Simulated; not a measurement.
**BP (F-43m):V_B-H2, thermodynamic levels from a 64-atom cell**

Charge states of V_B-H2 in BP (F-43m), set against the band edges. Model: a cell of 64 host atoms with 1 B taken out and 2 H put in.

Calculated with an electronic-structure code; place-levels on LDA runs: charge-transition levels and formation energies with image-charge correction and potential alignment at the atomic sites.

## (1) Set-up

The cell holds 65 atoms: 31 B, 32 P and 2 H. Its edges and angles: a = 8.981 Å, b = 8.981 Å, c = 8.981 Å, α = 90.0°, β = 90.0°, γ = 90.0°. It derives from BP (space group F-43m). Nearest the centre at fractional (0.500, 0.500, 0.500): H64 at 0.52 Å, H65 at 0.52 Å, P53 at 1.94 Å, P8 at 1.94 Å, P31 at 1.94 Å, P46 at 1.94 Å, B19 at 3.18 Å, B27 at 3.18 Å.

The host's dielectric constants go in as inputs: 9.30 for the electrons alone, 9.45 with the ions, computed on the host (DFPT, PBEsol, on the LDA cell), and a cell off the functional's own equilibrium shifts the ionic part.

The cell's shortest repeat is 9.0 Å.

## (2) What was run first

Levels follow from differences of total energies between charge states, each relaxed by itself.

Random displacements of about 0.05 Å break the site symmetry at the start, so that the relaxation can reach a distorted minimum if there is one. Forces are taken at the zone centre alone. The cell holds 1 electron more than the neutral one, with a uniform background that keeps it neutral on the whole.

The sampling was tested on the host first: at the k-points planned (1x1x1 Gamma-centred) its energy lies 0.111 eV an atom from the dense-mesh value, so the final energies take a denser sampling.

One of the inputs; charge, spin and start change from state to state.

Contents of qm1.relax_smeared/input.yaml:

```yaml
crystal:
  lattice:
    - [8.98063008, 0.0, 0.0]
    - [0.0, 0.0, -8.98063008]
    - [0.0, 8.98063008, 0.0]
  atoms:
    - { symbol: B, position: [0.0, 0.0, 0.0] }
    - { symbol: B, position: [0.0, 0.25, 0.25] }
[... 5 atom lines left out ...]
    - { symbol: P, position: [0.375, 0.375, 0.375] }
[... 3 atom lines left out ...]
    - { symbol: B, position: [0.25, 0.25, 0.5] }
[... 6 atom lines left out ...]
    - { symbol: B, position: [0.25, 0.5, 0.25] }
[... 4 atom lines left out ...]
    - { symbol: P, position: [0.375, 0.875, 0.375] }
[... 2 atom lines left out ...]
    - { symbol: B, position: [0.25, 0.5, 0.75] }
    - { symbol: B, position: [0.25, 0.75, 0.5] }
[... 2 atom lines left out ...]
    - { symbol: P, position: [0.375, 0.625, 0.625] }
[... 2 atom lines left out ...]
    - { symbol: B, position: [0.5, 0.25, 0.25] }
[... 7 atom lines left out ...]
    - { symbol: B, position: [0.5, 0.25, 0.75] }
[... 1 atom line left out ...]
    - { symbol: B, position: [0.75, 0.25, 0.5] }
[... 1 atom line left out ...]
    - { symbol: P, position: [0.625, 0.375, 0.625] }
[... 3 atom lines left out ...]
    - { symbol: B, position: [0.5, 0.75, 0.25] }
    - { symbol: B, position: [0.75, 0.5, 0.25] }
[... 1 atom line left out ...]
    - { symbol: P, position: [0.625, 0.625, 0.375] }
[... 3 atom lines left out ...]
    - { symbol: B, position: [0.5, 0.75, 0.75] }
    - { symbol: B, position: [0.75, 0.5, 0.75] }
    - { symbol: B, position: [0.75, 0.75, 0.5] }
    - { symbol: P, position: [0.625, 0.625, 0.875] }
[... 3 atom lines left out ...]
    - { symbol: H, position: [0.466325, 0.466325, 0.466325] }
    - { symbol: H, position: [0.466325, 0.533675, 0.533675] }
  host:
    repeats: [2, 2, 2]
    atoms:
      - { symbol: B, position: [0.0, 0.0, 0.0] }
      - { symbol: B, position: [0.0, 0.5, 0.5] }
      # ... 6 more atoms of the perfect host
total_charge: -1
basis:
  ecutwfc: 420
  xc_grid: 2
hamiltonian:
  xc: lda
kpoints:
  mp_grid: { grid: [1, 1, 1] }
scf:
  occupations: { method: fermi_dirac, width: 0.01 }
  max_iter: 60
output:
  forces: true
  charged_corrections:
    epsilon: 9.3
    static_epsilon: 9.45
    defect_position: [0.5, 0.5, 0.5]
relax:
  f_tol: 0.01
  max_steps: 80
  random_displacement: { amplitude: 0.05, seed: 9891 }
checkpoint:
  write: "../qm1.relax_smeared.run"
  compress: false
  write_wavefunctions: true
  write_every: 100000
```

Launch:

```sh
$ dft run input.yaml --threads 4 --pin off --max-ram 7536MiB --backend cpu --events-out ev --progress --plain --runs-dir out
```

The relaxed structure is kept and the sampling changed to a 2×2×2 shifted mesh.

The run of this state that the levels use, under LDA:

Contents of qm1.point/input.yaml:

```yaml
crystal:
  checkpoint: "../qm1.relax_smeared.run"
  host: checkpoint
total_charge: -1
basis:
  ecutwfc: 420
  xc_grid: 2
hamiltonian:
  xc: lda
kpoints:
  mp_grid: { grid: [2, 2, 2], shift: [0.5, 0.5, 0.5] }
scf:
  occupations: { method: fermi_dirac, width: 0.01 }
  max_iter: 60
output:
  forces: true
  eigenvalues: true
  charged_corrections:
    epsilon: 9.3
    static_epsilon: 9.45
    defect_position: [0.5, 0.5, 0.5]
  eigenstates: { localisation: true }
  populations: true
  band_densities: [{ bands: [v1, v1] }, { bands: [c1, c1] }]
  write_density: true
  write_potential: true
  volumetric_format: npy
checkpoint:
  write: "../qm1.point.run"
  compress: false
  write_wavefunctions: false
  write_every: 100000
```

Relaxations under LDA at the zone centre alone; times on 4 threads of Arm Neoverse V1, shared host:

```csv
charge,moment (μB),occupations,outcome,steps,largest displacement against the far atoms (Å),time
−1,0,fermi-dirac,converged,8,0.48,21 s
0,1,fermi-dirac,converged,16,0.37,73 s
−1,2,fermi-dirac,converged,10,0.29,50 s
```

Single points under LDA at a 2×2×2 shifted mesh; times on 4 threads of Arm Neoverse V1, shared host:

```csv
charge,moment (μB),occupations,outcome,time
−1,0,fermi-dirac,converged,37 s
0,1,fermi-dirac,converged,40 s
−1,2,fermi-dirac,converged,85 s
```

Distances (Å) from the ideal centre to the nearest atoms after relaxation with LDA:

```csv
charge,moment (μB),1.,2.,3.,4.,5.,6.
−1,0,H 0.82,H 0.82,P 1.95,P 2.08,P 2.08,P 2.09
−1,2,H 0.77,H 0.78,P 2.03,P 2.04,P 2.15,P 2.16
0,1,H 0.79,H 0.80,P 2.05,P 2.05,P 2.11,P 2.12
```

## (3) place-levels, LDA

A charged cell interacts with its images and the background, and its potential has another zero than the host's. place-levels removes the first by a point-charge model, screened by the static dielectric constant since the ions have relaxed around the charge, and the second by comparing potentials at atoms far from the defect.

The host is a run of the defect-free crystal in the same cutoffs, grids and k-points, so that basis and sampling errors cancel in part in the differences. The host is run in a cell of 8 atoms on a matching mesh. Its band edges are searched through the zone by a band path, so the gap is smaller than, or equal to, that on the mesh. Chemical potentials are energies per atom of B (alpha-rhombohedral (B12)) and H (H2 molecule), run with the same functional and cutoff.

Contents of levels.point.yaml:

```yaml
host:
  run: host.point.run
states: [qm1.point.run, q0_M1.point.run, qm1_M2.point.run]
geometry_from:
  qm1.point.run: qm1.relax_smeared.run
  q0_M1.point.run: q0_M1.relax_smeared.run
  qm1_M2.point.run: qm1_M2.relax_smeared.run
chemical_potentials:
  B:
    energy: -149.773834
    dataset: "<sha256 of the dataset>"
  H:
    energy: -15.478237
    dataset: "<sha256 of the dataset>"
epsilon: 9.3
static_epsilon: 9.45
vertical:
  - { from: qm1.point.run, to: qm1.point_neutral.run }
  - { from: qm1_M2.point.run, to: qm1_M2.point_neutral.run }
```

Launch:

```sh
$ dft place-levels levels.point.yaml -- --threads 4 --pin off --max-ram 7536MiB
```

Numbers of over 12 decimals in the logs are rounded to 6 here.

What it wrote:

```text
[... repeated set-up lines and file paths are left out, and long positions are rounded to six places ...]
(0/-1) 0.579 eV above the valence edge, 0.566 eV under the conduction edge
formation energy of charge 0: +2.977 eV with the Fermi level at the valence edge
formation energy of charge -1: +3.555 eV with the Fermi level at the valence edge
vertical -1 to 0: no energy, since no alignment is typed
  the change from vertical[0].from (qm1.point.run) to vertical[0].to (qm1.point_neutral.run): by its potential at epsilon 9.3 it stands at 0.612 0.569 0.429, with an rms radius of about 3.4 Å (1.8 2.0 2.0 Å across the planes of the cell's vectors); [...]
vertical -1 to 0: no energy, since no alignment is typed
  the change from vertical[1].from (qm1_M2.point.run) to vertical[1].to (qm1_M2.point_neutral.run): by its potential at epsilon 9.3 it stands at 0.277 0.499 0.501, with an rms radius of about 6.1 Å (2.8 3.8 3.8 Å across the planes of the cell's vectors); [...]
  edges by lda, gap 1.144 eV; the host is sampled to repeats of 25.40 Å
  the defect's cells are sampled to repeats of 25.40 Å, like sampling
  charge 0: +0.000 eV for its dipole among its images, +0.000 omitted
  charge -1: -27920.5315 eV with its correction of +0.285 eV, at epsilon 9.45, aligned at sites: -0.0438 eV, mean over 35 atomic sites at or beyond 4.49 Å from the defect at [0.5000, 0.5000, 0.5000], with +0.000000 for the charge's moments and without [...]
  charge -1: states[2] (qm1_M2.point.run) stands 1.124 eV higher, with a moment of 2.00 μB against 0.00
  of states[1] (q0_M1.point.run): its moments are held at its close (magnetization.spin_locking), by a field of 0.019 eV a Bohr magneton, and its energy and levels are of the state that this holds: a run that lets them go can end lower
  of states[0] (qm1.point.run): it parts from the run at its places by a charge that spreads by about 2 Å along one vector (1.6 Å or more is wide), by its potential at epsilon 9.3, taken for that of held ions (one typed too small widens it), where the cell [...]
  of states[2] (qm1_M2.point.run): it parts from the run at its places by a charge that spreads by about 3.8 Å along one vector (1.6 Å or more is wide), by its potential at epsilon 9.3, taken for that of held ions (one typed too small widens it), where the [...]
  of vertical[0].from (qm1.point.run): its displacements don't fall off away from the defect: farther atoms stand 0.013 Å off the host's places. [...]
  of vertical[0].to (qm1.point_neutral.run): its displacements don't fall off away from the defect: farther atoms stand 0.013 Å off the host's places. [...]
  of vertical[1].from (qm1_M2.point.run): its moments are held at its close (magnetization.spin_locking), by a field of 0.611 eV a Bohr magneton, and its energy and levels are of the state that this holds: a run that lets them go can end lower; [...]
  of vertical[1].to (qm1_M2.point_neutral.run): its moments are held at its close (magnetization.spin_locking), by a field of 0.026 eV a Bohr magneton, and its energy and levels are of the state that this holds: a run that lets them go can end lower
```

The job ended after 0.33 s (4 threads of Arm Neoverse V1, shared host).

Levels between the charges placed, in eV above the valence top:

```csv
,gap (eV),(0/−1)
LDA,1.14,0.58
```

Corrections by state:

```csv
charge,moment (μB),image terms and alignment (eV),band filling (eV),ε used,"over the lowest of its charge, as the program ranks them, band filling apart (eV)"
0,1.0,0.000,-,-,0.000
−1,0.0,0.285,-,9.45,0.000
−1,2.0,0.262,-,9.45,1.124
```

The charged structures listed were also run neutral, and place-levels reads from each pair, by the potential or the spins, how wide the charge is by which they differ; that can be the carrier of either run.

```csv
charge,rms radius (Å),spread where it is widest against the cell (Å),wide from (Å),reading
−1,3.4,2.02,1.56,wide
```

The neutral runs of these pairs need not share the spin of the lowest neutral state, and very wide values only mean spread over the cell.

From the program's caveats on the states, each cut to its opening words:

- charge 0 (1 μB): its moments are held at its close (magnetization.spin_locking), by a field of 0.019 eV a Bohr magneton, and its energy and levels are of the state that this [...]
- charge −1: it parts from the run at its places by a charge that spreads by about 2 Å along one vector (1.6 Å or more is wide), by its potential at epsilon 9.3, taken for [...]
- charge −1: its alignment with the host at atomic sites is doubtful: the mean over the far sites moves by -0.0675 eV from their farther parts to their nearer, more than [...]
- charge −1: the host's ions (past the first shell or, of a walk that freed a part, those that it held) aren't shown at rest: they stand up to 0.055 Å off their sites, 5.37 [...]
- charge −1: its displacements don't fall off away from the defect: farther atoms stand 0.013 Å off the host's places
- charge −1 (2 μB): it parts from the run at its places by a charge that spreads by about 3.8 Å along one vector (1.6 Å or more is wide), by its potential at epsilon 9.3, taken [...]
- charge −1 (2 μB): its alignment with the host at atomic sites is doubtful: the mean over the far sites moves by -0.0884 eV from their farther parts to their nearer, more than [...]
- charge −1 (2 μB): the host's ions (past the first shell or, of a walk that freed a part, those that it held) aren't shown at rest: they stand up to 0.059 Å off their sites, 6.38 [...]
- charge −1 (2 μB): its moments are held at its close (magnetization.spin_locking), by a field of 0.611 eV a Bohr magneton, and its energy and levels are of the state that this [...]

The host's formation energy from the elements is -0.453 eV per atom; it sets how far the chemical potentials can move.

Limit set by the element alone; other compounds of these elements are not counted. Chemical potentials from the elements' reference states: B 0.00 eV, P -0.91 eV, H 0.00 eV. Formation energies (B-rich), with the Fermi level at the valence top and at the conduction bottom (gap 1.14 eV):

```csv
charge,at valence top (eV),at conduction bottom (eV),correction included (eV)
0,2.98,2.98,0.00
−1,3.56,2.41,0.28
```

| Fermi level (eV) | lowest formation energy (eV) |
| --- | --- |
| 0.00 | 2.98 |
| 0.10 | 2.98 |
| 0.21 | 2.98 |
| 0.31 | 2.98 |
| 0.42 | 2.98 |
| 0.52 | 2.98 |
| 0.62 | 2.93 |
| 0.73 | 2.83 |
| 0.83 | 2.72 |
| 0.94 | 2.62 |
| 1.04 | 2.51 |
| 1.14 | 2.41 |

Limit set by the element alone; other compounds of these elements are not counted. Chemical potentials from the elements' reference states: P 0.00 eV, B -0.91 eV, H 0.00 eV. Formation energy by charge state (P-rich; gap 1.14 eV):

```csv
charge,at valence top (eV),at conduction bottom (eV),correction included (eV)
0,2.07,2.07,0.00
−1,2.65,1.51,0.28
```

(Fermi level (eV), lowest formation energy (eV)): (0.00, 2.07), (0.10, 2.07), (0.21, 2.07), (0.31, 2.07), (0.42, 2.07), (0.52, 2.07), (0.62, 2.03), (0.73, 1.92), (0.83, 1.82), (0.94, 1.71), (1.04, 1.61), (1.14, 1.51)

## (4) What a wrong or other choice does

In this try the input is made faulty on purpose, to show what that does.

Another version of the file is tried.

levels.try1.yaml is levels.point.yaml with these lines changed:

```diff
+defect_position:
+  qm1.point.run: [0.75, 0.75, 0.75]
+  qm1_M2.point.run: [0.0, 0.0, 0.0]
```

Launch:

```sh
$ dft place-levels levels.try1.yaml -- --threads 4 --pin off --max-ram 7536MiB
```

What it wrote:

```text
Error: states: the alignment at the far atoms does not stand for every charged run (states[0] (qm1.point.run): no potential alignment: what the cell's atoms and the host's sites leave over but for strayed atoms and the sites that these left (strays included: [...]
```

Run time: 0.31 s. Hardware: 4 threads of Arm Neoverse V1, shared host.

The change: the charge placed away from the defect.

The command refused this file.

## (5) Outcome

```json
{
  "gap of the host": "1.14 eV (LDA)",
  "level (0/minus 1)": "0.58 eV above the valence top",
  "lowest of the charges placed, just above the valence top (0.02 eV)": "0",
  "lowest of the charges placed, just below the conduction bottom (0.02 eV)": "−1",
  "lowest formation energy at mid-gap of the charges run, B-rich": "2.98 eV",
  "lowest formation energy at mid-gap of the charges run, P-rich": "2.07 eV"
}
```

**Reading.** Of the charges placed (−1 and 0), the lowest changes at 0.58 eV (0/−1) above the valence top, in a gap of 1.14 eV. Charges above 0 and below −1 were not placed, so these runs say nothing of levels that involve them. States placed: 0 at 1 μB; −1 at 0 μB and 2 μB. Other spin states or structures, where not listed, weren't placed. H is taken at its element; compounds, which aren't counted here, bound the chemical potentials and would shift these formation energies. The program doubts the alignment of potentials for at least one state, a sign that the cell is small. What this leaves open: the images are only 9.0 Å apart; LDA makes the gap too small and tends to spread out bound carriers; force components of up to 0.65 eV/Å remain in a run at the final settings.

[Logs are printed without paths, hosts, clocks, repeated set-up lines and the standing remarks that a program may print on its own settings, such as how far it seeks lower states.]

[Hosts, paths, dates, database ids (printed as entryN), source tags and the programs' standing remarks are cut or masked in the printed files.]

[Where a table of states has a column of steps, it counts the stored structures, which are thinned; the runs took as many ionic steps or more.]

[A defect's name tells the site on which it was built; relaxed atoms can leave that site.]

[For some hosts the program warned that the k-mesh of the response run may be too coarse for force constants and the static dielectric constant; such warnings are not shown here.]
